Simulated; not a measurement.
# Bilayer BN: surface electronic structure, part 3 of 4

Wanted: the bands by layer, the work function or ionisation potential, and valence spectra of bilayer BN.

DFT, PBEsol, plane-wave PAW, default files, scalar-relativistic.

So far, gap on the k-mesh (eV): step 2 (relaxation) 4.42; step 3 (layer-resolved bands, DOS and potential) 4.42; step 4 (field of 0.05 V/Å) 4.39.

### Step 5. Field of 0.1 V/Å

A field of 0.1 V/Å is put across the sheets, as a gate would, with the atoms held; the dipole correction keeps the images out.

Input file input.yaml:

```yaml
crystal:
  lattice:
    - [2.4982400001, 0.0, 0.0]
    - [-1.2491200001, 2.1635393049, 0.0]
    - [0.0, 0.0, 18.31785]
  atoms:
    - { symbol: "N", position: [0.3333333333, 0.6666666667, 0.5894978273] }
    - { symbol: B, position: [0.6666666667, 0.3333333333, 0.5892876734] }
    - { symbol: "N", position: [0.6666666667, 0.3333333333, 0.4105021727] }
    - { symbol: B, position: [0.3333333333, 0.6666666667, 0.4107123266] }
kpoints:
  mp_grid: { grid: [12, 12, 1] }
  band_path:
    path:
      - [0.3333333333333, 0.3333333333333, 0.0]
      - [0.0, 0.0, 0.0]
      - [0.5, 0.0, 0.0]
      - [0.3333333333333, 0.3333333333333, 0.0]
    npoints: 16
scf:
  occupations: { method: fermi_dirac, width: 0.02 }
  n_extra_bands: 8
hamiltonian:
  xc: pbesol
  pseudopotentials: { kind: paw }
output:
  forces: true
  write_potential: true
  volumetric_format: []
  fatbands: true
efield:
  axis: 3
  dipole_correction: true
  amplitude: 0.1
```

On the command line:

```sh
dft run input.yaml --threads 4 --pin off --max-ram 11264MiB --backend cpu --events-out ev --progress --plain --runs-dir out
```

Numbers of over 12 decimals in the logs are rounded to 6 here.

Output:

```text
[...]
Crystal: 4 atoms, lattice volume = 99.009 Å³
Basis set: ecut = 420 eV, 1903 PW (Γ), exchange–correlation on 36×36×250 points (8 copies of the dense FFT grid, shifted against one another)
Bands: 16, of which v1, the nominal top of the filled ones, is band 8 counted from 1 (7 counted from 0)
Symmetry: 6 space group operations
k-points: 19 of 144 (time reversal used)
[...]
SCF iter   1: F=—  HF=-1071.018655 eV  |F-HF|=—  |Δ(HF+E_count)|=         —  Δρ=9.80e-2  dr2=9.61e0  ethr=3.10e-3  p=0.018 e·Å  D=3.26e-2 V/Å  ΔV_dip=-0.60 eV  dr2_dipole=2.10e-4  V_vac-E_F(+/−)=8.77/7.79 eV  ⟨swp⟩=6.8  Hψ=1965  notcnv=0
[...]
SCF iter   9: F=-1067.543000 eV  HF=-1067.543000 eV  |F-HF|=4.28e-9  |Δ(HF+E_count)|=   3.48e-8  Δρ=3.82e-6  dr2=4.25e-9  ethr=6.25e-10  p=0.012 e·Å  D=2.28e-2 V/Å  ΔV_dip=-0.42 eV  dr2_dipole=1.26e-10  V_vac-E_F(+/−)=4.26/3.10 eV  ⟨swp⟩=17.0  Hψ=2819  notcnv=0
SCF 1 converged in 9 iterations: F = -1067.543000 eV  dr2 = 4.25e-9
[...]
SCF converged after 9 iterations
Free energy (F): -1067.543000 eV
[...]
Internal energy: -1067.543000 eV  (E = F + TS)
E sigma→0 (E₀):  -1067.543000 eV
Fermi energy:    0.142009 eV
Dipole field:    D = 0.022830 V/Å  (p = 0.012491 e·Å, saw-weighted, corrected)
Work function:   not extracted (applied field tilts the vacuum); planar V_es + V_field profile in the machine report
[...]
--- Forces (eV/Å), atoms counted from 1 ---
  atom   1  N      0.00000000    -0.00000000    -0.01901491
  atom   2  B      0.00000000     0.00000000     0.06169570
  atom   3  N     -0.00000000     0.00000000    -0.03241799
  atom   4  B     -0.00000000    -0.00000000    -0.01031850
  max |Σ_I F_I| component: 5.57e-5 eV/Å
--- Band table (eV; the first three rows and the last of 19) ---
  k-point 0: bands = [... 4 lower, -3.4166, -3.4166, -3.2969, -3.2969, 2.7602, 3.4586, 4.0803, 5.6013, ... 4 higher]
  k-point 1: bands = [... 4 lower, -3.9787, -3.8595, -3.6796, -3.5595, 2.9916, 3.6774, 4.3044, 5.7977, ... 4 higher]
  k-point 2: bands = [... 4 lower, -5.3935, -5.2758, -4.3193, -4.1981, 3.6519, 4.3092, 4.9602, 6.2819, ... 4 higher]
  k-point 18: bands = [... 4 lower, -9.2638, -9.1458, -2.1491, -2.0324, 2.5688, 2.6866, 9.1411, 11.1859, ... 4 higher]
```

Wall time 7.6 s (4 threads of Intel Xeon at 2.50GHz (Skylake/Cascade Lake), shared host); peak memory 0.38 GiB; 21 s of CPU time.

Numbers from this step:

```
free energy                         : -1067.5430 eV
Fermi energy                        : 0.1420 eV
gap on the k-mesh                   : 4.357 eV
gap on the path                     : 4.355 eV
least direct gap on the path        : 4.599 eV
valence top on path                 : 0.0016 eV
dipole of the cell along the normal : 0.012 e*A
```

The electronic bands at the labelled points (eV, zero at the valence-band maximum; v1 is the highest filled band, c1 the lowest empty one):

```csv
point,v4,v3,v2,v1
K,-7.23,-7.11,-0.12,0.00
halfway,-4.01,-3.89,-3.77,-2.76
Γ,-1.38,-1.38,-1.26,-1.26
halfway,-4.29,-3.24,-3.03,-2.90
M,-4.22,-4.10,-1.26,-0.68
halfway,-5.58,-5.45,-0.84,-0.35
K,-7.23,-7.11,-0.12,0.00
```

The electronic bands as a text plot (rows in eV, shown from -8.0 to 0.0 only):

```
   -0.2 |****                                              ******
   -0.5 |  ***                                        ***** **
   -0.8 |     **                                  ****    **
   -1.2 |    *  *             *****              *   *****
   -1.5 |     **             ********          ** ***
   -1.8 |        **        ***     ***
   -2.2 |       *  *      ***       * **      *  *
   -2.5 |                *           *  **   * **
   -2.8 |        ** ** ** *              **** *
   -3.2 |          *  ***             **  ***
   -3.5 |             ****              **   **
   -3.8 |           **   *              *   * ****
   -4.2 |           ***** *           **  **     *******
   -4.5 |          *       ***      **   *             *
   -4.8 |        **   *       ******                    **
   -5.2 |        **                       **             **
   -5.5 |       *   **
   -5.8 |     **                            *              *
   -6.2 |    *     *                                        **
   -6.5 |  ***                               *               *
   -6.8 | ***    **                                           **
   -7.2 |**     *                             *                **
   -7.5 |     **                               **
   -7.8 |**  *                                                  *
         K                      Γ                    M          K
```

The two runs compared:

```csv
quantity,this run,base run,difference
gap on the path (eV),4.3553,4.3819,-0.0266
gap on the k-mesh (eV),4.3568,4.4199,-0.0630
```

One result that differs is the gap on the k-mesh, 4.36 eV against 4.42 eV.

### Step 6. Field of 0.2 V/Å

A field of 0.2 V/Å is put across the sheets, as a gate would, with the atoms held; the dipole correction keeps the images out.

Changes to input.yaml since step 5:

```diff
@@ -33,2 +33,2 @@
   dipole_correction: true
-  amplitude: 0.1
+  amplitude: 0.2
```

Output:

```text
[...]
Crystal: 4 atoms, lattice volume = 99.009 Å³
Basis set: ecut = 420 eV, 1903 PW (Γ), exchange–correlation on 36×36×250 points (8 copies of the dense FFT grid, shifted against one another)
Bands: 16, of which v1, the nominal top of the filled ones, is band 8 counted from 1 (7 counted from 0)
Symmetry: 6 space group operations
k-points: 19 of 144 (time reversal used)
[...]
SCF iter   1: F=—  HF=-1071.020954 eV  |F-HF|=—  |Δ(HF+E_count)|=         —  Δρ=9.80e-2  dr2=9.61e0  ethr=3.10e-3  p=0.036 e·Å  D=6.53e-2 V/Å  ΔV_dip=-1.20 eV  dr2_dipole=8.38e-4  V_vac-E_F(+/−)=9.22/7.26 eV  ⟨swp⟩=6.8  Hψ=1963  notcnv=0
[...]
SCF iter   9: F=-1067.544873 eV  HF=-1067.544873 eV  |F-HF|=3.65e-9  |Δ(HF+E_count)|=   4.37e-8  Δρ=3.39e-6  dr2=3.61e-9  ethr=6.25e-10  p=0.025 e·Å  D=4.56e-2 V/Å  ΔV_dip=-0.84 eV  dr2_dipole=8.09e-11  V_vac-E_F(+/−)=4.79/2.47 eV  ⟨swp⟩=16.9  Hψ=2853  notcnv=0
SCF 1 converged in 9 iterations: F = -1067.544873 eV  dr2 = 3.61e-9
[...]
SCF converged after 9 iterations
Free energy (F): -1067.544873 eV
[...]
Internal energy: -1067.544873 eV  (E = F + TS)
E sigma→0 (E₀):  -1067.544873 eV
Fermi energy:    0.163434 eV
Dipole field:    D = 0.045624 V/Å  (p = 0.024963 e·Å, saw-weighted, corrected)
Work function:   not extracted (applied field tilts the vacuum); planar V_es + V_field profile in the machine report
[...]
--- Forces (eV/Å), atoms counted from 1 ---
  atom   1  N      0.00000000    -0.00000000    -0.04460978
  atom   2  B      0.00000000     0.00000000     0.08734091
  atom   3  N     -0.00000000     0.00000000    -0.05805465
  atom   4  B      0.00000000    -0.00000000     0.01538140
  max |Σ_I F_I| component: 5.79e-5 eV/Å
--- Band table (eV; the first three rows and the last of 19) ---
  k-point 0: bands = [... 4 lower, -3.4757, -3.4757, -3.2394, -3.2394, 2.5889, 3.5024, 3.9666, 5.5832, ... 4 higher]
  k-point 1: bands = [... 4 lower, -4.0379, -3.8018, -3.7386, -3.5021, 2.8169, 3.7285, 4.1862, 5.7793, ... 4 higher]
  k-point 2: bands = [... 4 lower, -5.4516, -5.2186, -4.3781, -4.1409, 3.4752, 4.3719, 4.8304, 6.2617, ... 4 higher]
  k-point 18: bands = [... 4 lower, -9.3234, -9.0877, -2.2082, -1.9750, 2.5093, 2.7446, 9.1347, 11.1655, ... 4 higher]
```

It took 8.4 s on 4 threads; peak memory 0.37 GiB; 21 s of CPU time.

This step gave:

| Quantity | Value |
| --- | --- |
| free energy | -1067.5449 eV |
| Fermi energy | 0.1634 eV |
| gap on the k-mesh | 4.285 eV |
| gap on the path | 4.285 eV |
| least direct gap on the path | 4.484 eV |
| valence top on path | 0 eV |
| dipole of the cell along the normal | 0.025 e*A |

The electronic bands at the labelled points (eV, zero at the valence-band maximum; v1 is the highest filled band, c1 the lowest empty one):

```csv
point,v4,v3,v2,v1
K,-7.35,-7.11,-0.23,0.00
halfway,-4.12,-3.90,-3.83,-2.81
Γ,-1.50,-1.50,-1.26,-1.26
halfway,-4.36,-3.29,-3.14,-2.91
M,-4.34,-4.10,-1.33,-0.72
halfway,-5.69,-5.45,-0.92,-0.39
K,-7.35,-7.11,-0.23,0.00
```

The electronic bands as a text plot (rows in eV):

```
   -0.2 |****                                               *****
   -0.5 | *  *                                          ****  **
   -0.8 |  ** **                                   *****   ***
   -1.1 |    *                                    *     ***
   -1.4 |       *            *******             * *****
   -1.7 |     ** **        ***** *****         ** *
   -2.0 |                 ****      ****      *  *
   -2.3 |       *  *     ****       * ***
   -2.6 |                **          *  **   * **
   -2.9 |        ** ** ** *           ** **** *
   -3.2 |          *  ***             **  ***
   -3.5 |             ****              **  ***
   -3.8 |           **                  *   * ****
   -4.1 |           ** **                      ********
   -4.4 |          *  *                  ***       *****
   -4.7 |        ***                                    *
   -5.1 |        **                                     ***
   -5.4 |       *                                         *
   -5.7 |       *                                          *
   -6.0 |     **                                           **
   -6.3 |    *                                              **
   -6.6 |  ***                                               *
   -6.9 | ***                                                 **
   -7.2 |**                                                    **
         K                      Γ                    M          K
```

The two runs compared:

```csv
quantity,this run,base run,difference
gap on the path (eV),4.2849,4.3819,-0.0970
gap on the k-mesh (eV),4.2849,4.4199,-0.135
```

The two runs differ clearly in the gap on the k-mesh: 4.28 eV against 4.42 eV.

### Step 7. Field of 0.3 V/Å

A field of 0.3 V/Å is put across the sheets, as a gate would, with the atoms held; the dipole correction keeps the images out.

Changes to input.yaml since step 6:

```diff
@@ -33,2 +33,2 @@
   dipole_correction: true
-  amplitude: 0.2
+  amplitude: 0.3
```

Output:

```text
[...]
Crystal: 4 atoms, lattice volume = 99.009 Å³
Basis set: ecut = 420 eV, 1903 PW (Γ), exchange–correlation on 36×36×250 points (8 copies of the dense FFT grid, shifted against one another)
Bands: 16, of which v1, the nominal top of the filled ones, is band 8 counted from 1 (7 counted from 0)
Symmetry: 6 space group operations
k-points: 19 of 144 (time reversal used)
[...]
SCF iter   1: F=—  HF=-1071.024783 eV  |F-HF|=—  |Δ(HF+E_count)|=         —  Δρ=9.80e-2  dr2=9.61e0  ethr=3.10e-3  p=0.054 e·Å  D=9.79e-2 V/Å  ΔV_dip=-1.79 eV  dr2_dipole=1.88e-3  V_vac-E_F(+/−)=9.68/6.73 eV  ⟨swp⟩=7.0  Hψ=1962  notcnv=0
[...]
SCF iter   9: F=-1067.547994 eV  HF=-1067.547994 eV  |F-HF|=3.39e-9  |Δ(HF+E_count)|=   5.35e-8  Δρ=3.20e-6  dr2=3.35e-9  ethr=6.25e-10  p=0.037 e·Å  D=6.85e-2 V/Å  ΔV_dip=-1.25 eV  dr2_dipole=4.68e-11  V_vac-E_F(+/−)=5.32/1.84 eV  ⟨swp⟩=17.2  Hψ=2879  notcnv=0
SCF 1 converged in 9 iterations: F = -1067.547994 eV  dr2 = 3.35e-9
[...]
SCF converged after 9 iterations
Free energy (F): -1067.547994 eV
[...]
Internal energy: -1067.547994 eV  (E = F + TS)
E sigma→0 (E₀):  -1067.547994 eV
Fermi energy:    0.180212 eV
Dipole field:    D = 0.068461 V/Å  (p = 0.037459 e·Å, saw-weighted, corrected)
Work function:   not extracted (applied field tilts the vacuum); planar V_es + V_field profile in the machine report
[...]
--- Forces (eV/Å), atoms counted from 1 ---
  atom   1  N      0.00000000    -0.00000000    -0.07021899
  atom   2  B     -0.00000000     0.00000000     0.11296317
  atom   3  N     -0.00000000     0.00000000    -0.08379051
  atom   4  B     -0.00000000    -0.00000000     0.04109900
  max |Σ_I F_I| component: 5.27e-5 eV/Å
--- Band table (eV; the first three rows and the last of 19) ---
  k-point 0: bands = [... 4 lower, -3.5357, -3.5357, -3.1820, -3.1820, 2.3577, 3.4409, 3.9102, 5.5593, ... 4 higher]
  k-point 1: bands = [... 4 lower, -4.0978, -3.7985, -3.7445, -3.4448, 2.5834, 3.6726, 4.1261, 5.7581, ... 4 higher]
  k-point 2: bands = [... 4 lower, -5.5102, -5.1617, -4.4378, -4.0837, 3.2417, 4.3315, 4.7524, 6.2513, ... 4 higher]
  k-point 18: bands = [... 4 lower, -9.3835, -9.0301, -2.2678, -1.9181, 2.4493, 2.8022, 9.1239, 11.1322, ... 4 higher]
```

Wall time 7.8 s (4 threads); peak memory 0.38 GiB; 21 s of CPU time.

Numbers from this step:

```
free energy                         : -1067.5480 eV
Fermi energy                        : 0.1802 eV
gap on the k-mesh                   : 4.205 eV
gap on the path                     : 4.205 eV
least direct gap on the path        : 4.367 eV
dipole of the cell along the normal : 0.037 e*A
```

Electronic bands along the path, in eV, zero at the valence-band maximum; v1 is the highest filled band, c1 the lowest empty one:

```csv
point,v4,v3,v2,v1
K,-7.46,-7.11,-0.35,0.00
halfway,-4.24,-3.94,-3.86,-2.85
Γ,-1.62,-1.62,-1.26,-1.26
halfway,-4.43,-3.33,-3.26,-2.90
M,-4.46,-4.10,-1.42,-0.75
halfway,-5.81,-5.45,-1.01,-0.42
K,-7.46,-7.11,-0.35,0.00
```

The electronic bands as a text plot (rows in eV):

```
   -0.2 |****                                               *****
   -0.5 |**  *                                          ****  ***
   -0.8 |  ** **                                   *****   ***
   -1.1 |    *                                    *      **
   -1.4 |       *            *******             * ******
   -1.7 |     **           ***********         ** *
   -2.0 |        **       ****     *****      *
   -2.3 |       *  *     **         *****        *
   -2.6 |                ****           **   * **
   -3.0 |        ** ** ** *          *** ****
   -3.3 |          *  ****            **  *****
   -3.6 |              **               **  ***
   -3.9 |           ***  *              *   *******
   -4.2 |           ** **                *     *** *****
   -4.5 |          *  *                   **      *****
   -4.8 |        ***                                   ***
   -5.1 |        **                                     ***
   -5.4 |       *                                         *
   -5.8 |     ***                                          *
   -6.1 |     **                                           **
   -6.4 |    *                                              **
   -6.7 |  ***                                               **
   -7.0 |****                                                 ***
   -7.3 |**                                                    **
         K                      Γ                    M          K
```

The two runs compared:

```csv
quantity,this run,base run,difference
gap on the path (eV),4.2049,4.3819,-0.177
gap on the k-mesh (eV),4.2049,4.4199,-0.215
```

One result that differs is the gap on the k-mesh, 4.20 eV against 4.42 eV.

(Part 3 of 4 ends here.)

[Logs are printed without paths, hosts, clocks, repeated set-up lines and the standing remarks that a program may print on its own settings, such as how far it seeks lower states.]

[Hosts, paths, dates, database ids (printed as entryN), source tags and the programs' standing remarks are cut or masked in the printed files.]

[Maps of the electrostatic potential energy from the program leave out the sawtooth potential of an applied field or a dipole correction, so their vacuum need not be flat; work functions include it.]
